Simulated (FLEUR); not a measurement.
## GdRh: exchange couplings by hand from total energies

Can a spin model with one coupling foretell the energy of a further order of GdRh?

Main program and level: FLEUR MaX-R8.1; PBE with U = 5.5 eV, J = 0.7 eV on Gd f; all-electron FLAPW, Dirac cores, scalar-relativistic bands.

### 1. Set-up

The structure is cubic, space group Pm-3m (No. 221). Conventional cell: a = 3.435 Å, b = 3.435 Å, c = 3.435 Å, α = 90.00°, β = 90.00°, γ = 90.00°. Nearest to Gd lie 8 Rh at 2.97 Å. Nearest to Rh lie 8 Gd at 2.97 Å. Farther neighbours are not listed.

Structure file:

```
Gd Rh
1.0
     3.43500    0.00000    0.00000
     0.00000    3.43500    0.00000
     0.00000    0.00000    3.43500
Gd Rh
1 1
Direct
  0.00000 0.00000 0.00000
  0.50000 0.50000 0.50000
```

### 2. The parallel order

All energies count from this run. The U counters the self-interaction that shrinks the moments of a localised shell.

The file n_mmp_mat seeds the f occupations with whole cubic orbitals by Hund's first rule, so that the U acts from the first pass. inpgen writes inp.xml from crystal.txt; cutoffs, mixing, functional, smearing and local orbitals are then set in the file. The k list default-1 (kpts.xml, not shown) is a Γ-centred 8×8×8 mesh; where the ranks do not divide the number of points, some are split in two of half the weight.

inp.xml

```
<?xml version="1.0" encoding="UTF-8" standalone="no"?>
<fleurInput fleurInputVersion="0.39">
   <comment>
      GdRh
   </comment>
   <calculationSetup>
      <cutoffs Kmax="3.6" Gmax="10.8" GmaxXC="10.8" numbands="0"/>
      <scfLoop itmax="130" minDistance="0.0001" maxIterBroyd="15" imix="Anderson" alpha="0.05" precondParam="0.0" spinf="2.0" sdNocoIR="T"/>
      <coreElectrons ctail="T" frcor="F" kcrel="0" coretail_lmax="0"/>
      <xcFunctional name="pbe" relativisticCorrections="F"/>
      <magnetism jspins="2"/>
      <soc l_soc="F" theta="0.0" phi="0.0" spav="F"/>
      <expertModes spex="0" secvar="F"/>
      <geometryOptimization l_f="F" forcealpha="1.0" forcemix="BFGS" epsdisp="0.00001" epsforce="0.00001"/>
      <ldaU l_linMix="F" mixParam="0.05" spinf="1.0"/>
   </calculationSetup>
   <cell>
      <bzIntegration valenceElectrons="33.0" mode="hist" fermiSmearingEnergy="0.00110248">
         <kPointListSelection listName="default-1"/>
         <xi:include xmlns:xi="http://www.w3.org/2001/XInclude" href="kpts.xml"> </xi:include>
      </bzIntegration>
      <xi:include xmlns:xi="http://www.w3.org/2001/XInclude" href="sym.xml"> </xi:include>
      <bulkLattice scale="1.0">
         <bravaisMatrix>
            <row-1>    6.4912092380009998     0.0000000000000000     0.0000000000000000</row-1>
            <row-2>    0.0000000000000000     6.4912092380009998     0.0000000000000000</row-2>
            <row-3>    0.0000000000000000     0.0000000000000000     6.4912092380009998</row-3>
         </bravaisMatrix>
      </bulkLattice>
   </cell>
   <atomSpecies>
      <species name="Gadolinium7.000" element="Gd" atomicNumber="64">
         <mtSphere radius="2.74" gridPoints="905" logIncrement="0.015"/>
         <atomicCutoffs lmax="10" lnonsphr="8"/>
         <electronConfig flipSpins="F">
            <coreConfig>(1s1/2) (2s1/2) (2p1/2) (2p3/2) (3s1/2) (3p1/2) (3p3/2) (4s1/2) (3d3/2) (3d5/2) (4p1/2) (4p3/2) (4d3/2) (4d5/2)</coreConfig>
            <valenceConfig>(5s1/2) (5p1/2) (5p3/2) (6s1/2) (4f5/2) (4f7/2) (5d3/2) (5d5/2)</valenceConfig>
            <stateOccupation state="(4f5/2)" spinUp="2.5" spinDown="0.5"/>
            <stateOccupation state="(4f7/2)" spinUp="4.0" spinDown="0.0"/>
            <stateOccupation state="(5d3/2)" spinUp="0.4" spinDown="0.0"/>
            <stateOccupation state="(5d5/2)" spinUp="0.6" spinDown="0.0"/>
         </electronConfig>
         <energyParameters s="6" p="6" d="5" f="4"/>
         <ldaU l="3" U="5.5" J="0.7" l_amf="F"/>
         <lo type="SCLO" l="0" n="5" eDeriv="0"/>
         <lo type="SCLO" l="1" n="5" eDeriv="0"/>
      </species>
      <species name="Rhodium (Rh)" element="Rh" atomicNumber="45">
         <mtSphere radius="2.74" gridPoints="905" logIncrement="0.014"/>
         <atomicCutoffs lmax="10" lnonsphr="8"/>
         <electronConfig flipSpins="F">
            <coreConfig>(1s1/2) (2s1/2) (2p1/2) (2p3/2) (3s1/2) (3p1/2) (3p3/2) (4s1/2) (3d3/2) (3d5/2)</coreConfig>
            <valenceConfig>(4p1/2) (4p3/2) (5s1/2) (4d3/2) (4d5/2)</valenceConfig>
            <stateOccupation state="(5s1/2)" spinUp="0.500000" spinDown="0.500000"/>
            <stateOccupation state="(4d3/2)" spinUp="1.600000" spinDown="1.600000"/>
            <stateOccupation state="(4d5/2)" spinUp="2.400000" spinDown="2.400000"/>
         </electronConfig>
         <energyParameters s="5" p="5" d="4" f="4"/>
         <lo type="SCLO" l="1" n="4" eDeriv="0"/>
      </species>
   </atomSpecies>
   <atomGroups>
      <atomGroup species="Gadolinium7.000">
         <relPos label="                   1">.0000000000 .0000000000 .0000000000</relPos>
         <force calculate="T" relaxXYZ="TTT"/>
      </atomGroup>
      <atomGroup species="Rhodium (Rh)">
         <relPos label="                   2">1.000/2.000 1.000/2.000 1.000/2.000</relPos>
         <force calculate="T" relaxXYZ="TTT"/>
      </atomGroup>
   </atomGroups>
   <output dos="F" band="F" slice="F">
      <bandDOS minEnergy="-.5*Htr" maxEnergy="0.5*Htr" sigma="0.015" storeEVData="T"/>
      <plotting iplot="0" polar="F">
         <plot TwoD="T" vec1="  1.0  0.0  0.0" vec2="  0.0  1.0  0.0" vec3="  0.0  0.0  1.0" zero="  0.0  0.0  0.0" file="plot"/>
      </plotting>
      <moessbauerParams electricFieldGradient="F" isomerShift="F" coreHyperfine="F" valenceHyperfine="F"/>
   </output>
</fleurInput>
```

crystal.txt

```
GdRh
&input film=F cartesian=F /
3.43500000000  0.00000000000  0.00000000000
0.00000000000  3.43500000000  0.00000000000
0.00000000000  0.00000000000  3.43500000000
1.8897261246
1.0 1.0 1.0

2
64 0.00000000000  0.00000000000  0.00000000000 : 7.000
45 0.50000000000  0.50000000000  0.50000000000

&kpt div1=8 div2=8 div3=8 gamma=T /
```

Launch:

```
> OMP_NUM_THREADS=1 inpgen -f crystal.txt > inpgen.log  # inp.xml is then edited as shown
> OMP_NUM_THREADS=1 mpirun -n 4 fleur_MPI > fleur.log
```

Output:

```text
Welcome to FLEUR        (www.flapw.de)
      MaX-Release 8.1          (www.max-centre.eu)

 ========== k-point set info ==========
 Selected k-point list: default-1
 k-point list type: mesh
 0 x 0 x 0
 Number of k points: 36

 [... set-up left out ...]
 Iteration:     1   Distance:      23.59001437 me/bohr^3
 Iteration:     2   Distance:      22.58993801 me/bohr^3
 Iteration:     3   Distance:      16.58312008 me/bohr^3
 Iteration:     4   Distance:       6.57499185 me/bohr^3
 Iteration:     5   Distance:       3.51141748 me/bohr^3
[...]
[... left out ...]
            <freeEnergy value="-16065.8753925752"/>
            <extrapolationTo0K value="-16065.8752794876"/>
         </totalEnergy>
         [... left out ...]
         <ldaUDensityMatrixConvergence>
            <distance spin="1" distance="0.000000"/>
            <distance spin="2" distance="0.000000"/>
         </ldaUDensityMatrixConvergence>
         <densityConvergence units="me/bohr^3">
            <chargeDensity spin="1" distance="0.0000367835"/>
            <chargeDensity spin="2" distance="0.0000306962"/>
            <overallChargeDensity distance="0.0000227710"/>
            <spinDensity distance="0.0000638125"/>
         </densityConvergence>
      </iteration>
```

Wall time 15 s (4 MPI ranks of Intel Xeon 6975P-C (Granite Rapids), shared host); peak memory 0.28 GiB; 60 s of CPU time.

Spin moment in the muffin-tin sphere by atom:

```
atom  spin moment in the muffin-tin sphere (μB)
 Gd1                                       7.12
 Rh2                                      -0.01
```

Read from the output:

* free energy: -437174.7407 eV
* program's band gap on this mesh (in a metal only a level spacing): 0.04043 eV
* magnetization: 7.268 μB
* final state: ferromagnetic

After 24 cycles the largest moment stands at 7.12 μB.

### 3. The orders used for the fit

The other orders were run with the same settings, on meshes that hold the same points. Free energies are divided by the number of Gd atoms; q is in fractions of the reciprocal vectors of the first run's cell.

```
            order  atoms   mesh  free energy (eV)     eV per Gd  largest moment (μB)
              F +      2  8×8×8      -437174.7407  -437174.7407                 7.12
AF q=(0,0,1/2) +-      4  8×8×4      -874349.4698  -437174.7349                 7.09
```

### 4. Counting neighbours

With E = −Σ J e_i·e_j over ordered pairs of unit vectors, turning a neighbour from parallel to opposed costs 2J a Gd atom. So an order lies 2 Σ n J over the parallel one, n being the opposed neighbours in each shell.

```
shell  distance (Å)  neighbours  opposed in AF q=(0,0,1/2) +-  opposed in AF q=(0,1/2,1/2) +-
   J1          3.44           6                             2                               4
   J2          4.86          12                             8                               8
```

Only J1 is kept.

### 5. Solving

```
2 × 2 × J1 = +5.8 meV    (AF q=(0,0,1/2) +-)
J1 = +1.45 meV
```

### 6. The test

The couplings now give the orders that were left out:

```
2 × 4 × (+1.45) = +11.6 meV    (AF q=(0,1/2,1/2) +-)
```

The runs themselves:

```
              order  atoms   mesh  free energy (eV)     eV per Gd  largest moment (μB)  over the parallel order (meV)  foretold (meV)
AF q=(0,1/2,1/2) +-      4  8×4×8      -874349.4661  -437174.7331                 7.08                           +7.6           +11.6
```

### 7. One more shell

One try is to add the next shell, though changing moments can also cause the miss. Both differences then fix both couplings, and no order is left for a test.

```
2 × 2 × J1 + 2 × 8 × J2 = +5.8 meV    (AF q=(0,0,1/2) +-)
2 × 4 × J1 + 2 × 8 × J2 = +7.6 meV    (AF q=(0,1/2,1/2) +-)
J1 = +0.45 meV
J2 = +0.25 meV
```

### 8. Mean-field temperature

```
gain of F + over disorder = (6 − 2 × 0) × (+0.45) + (12 − 2 × 0) × (+0.25) = 5.7 meV
T = 2 × 5.7 / (3 × 0.08617) = 44 K
```

### 9. Summary of results

```yaml
effective_coupling_of_the_reversed_pairs_counted_on_j1_gd_gd_at_3p44_a: 1.45 meV
largest_miss_on_the_orders_left_out: 4 meV
j1_with_two_shells: 0.45 meV
j2_with_two_shells: 0.25 meV
mean_field_ordering_temperature: 44 K
```

**Reading.** The model misses the order left out by 4 meV, 53 % of the largest distance from the parallel order, so it fails: these couplings alone don't describe the crystal. With the next shell added the couplings are J1 = +0.45 and J2 = +0.25 meV, untested. The largest moments of the orders differ by 0.59 % of the greatest. One difference fixes one number: it sums all reversed shells and need not be the coupling of the nearest one, even in sign. Mean field overstates the temperature of the model, and classical spins understate it for small quantum spins, by up to the factor (S+1)/S. The f shell is half filled, so the spin-only picture is fair.

[Logs and program files are shortened in this print: banners, set-up blocks, solver, clock and traceback lines can be left out without a mark of their own.]

[Logs are printed without paths, hosts, clocks, repeated set-up lines and the standing remarks that a program may print on its own settings, such as how far it seeks lower states.]

[Hosts, paths, dates, database ids (printed as entryN), source tags and the programs' standing remarks are cut or masked in the printed files.]

[Where a cell is said to come from a database of computed structures, the database is the Materials Project.]
